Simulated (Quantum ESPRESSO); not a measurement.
Entries from a set of simulations; values are calculated unless marked as measured.

## Collinear magnetic orders of MnCO3 with Quantum ESPRESSO

The structure is trigonal, space group R3c (No. 161). The conventional cell has a = 4.778 Å, b = 4.778 Å, c = 15.508 Å, α = 90.00°, β = 90.00°, γ = 120.00°. Mn has 6 O at 2.18 to 2.19 Å nearest. C has 3 O at 1.29 Å nearest. Nearest to O lie 1 C at 1.29 Å and 2 Mn at 2.18 to 2.19 Å. Farther neighbours and most contacts between anions are not listed.

```yaml
method: PBEsol; plane waves with GBRV 1.5 PBEsol potentials, no spin-orbit coupling, projections on orthogonalised atomic orbitals (and 2 further levels or steps)
program: Quantum ESPRESSO 7.5
settings_of_one_run: GBRV 1.5 PBEsol, cutoff 544.23 eV, 6×6×6 k-mesh, 54 bands, fermi-dirac occupations, smearing width 0.05 eV, collinear spin, SCF threshold 2.00e-8, starting moments 4.5 -4.5 0 0 0 0 0 0 0 0 μB
cost: 4 runs, 4.2 min in all on 4 MPI ranks of Arm Neoverse V2, shared host (the runs of this entry)
notes: No Hubbard term acts here. In such compounds local and semilocal functionals without one often delocalise the d electrons, and can shrink or lose moments and miss the size, sign and order of the couplings.
lowest_state_found: antiferromagnetic (from antiferro +-)
largest_site_moment: 4.16 μB
next_state_with_moments: ferromagnetic, 43.1 meV a seeded atom higher
```

The largest moment reads 4.16 μB in the sphere and 4.70 μB by Löwdin projection; a site moment hangs on how space is shared out. This is the lowest of 2 collinear or spinless starts, no proof of the ground state.

[Logs and program files are shortened in this print: banners, set-up blocks, solver, clock and traceback lines can be left out without a mark of their own.]

[Logs are printed without paths, hosts, clocks, repeated set-up lines and the standing remarks that a program may print on its own settings, such as how far it seeks lower states.]

[Hosts, paths, dates, database ids (printed as entryN), source tags and the programs' standing remarks are cut or masked in the printed files.]

[Where a cell is said to come from a database of computed structures, the database is the Materials Project.]
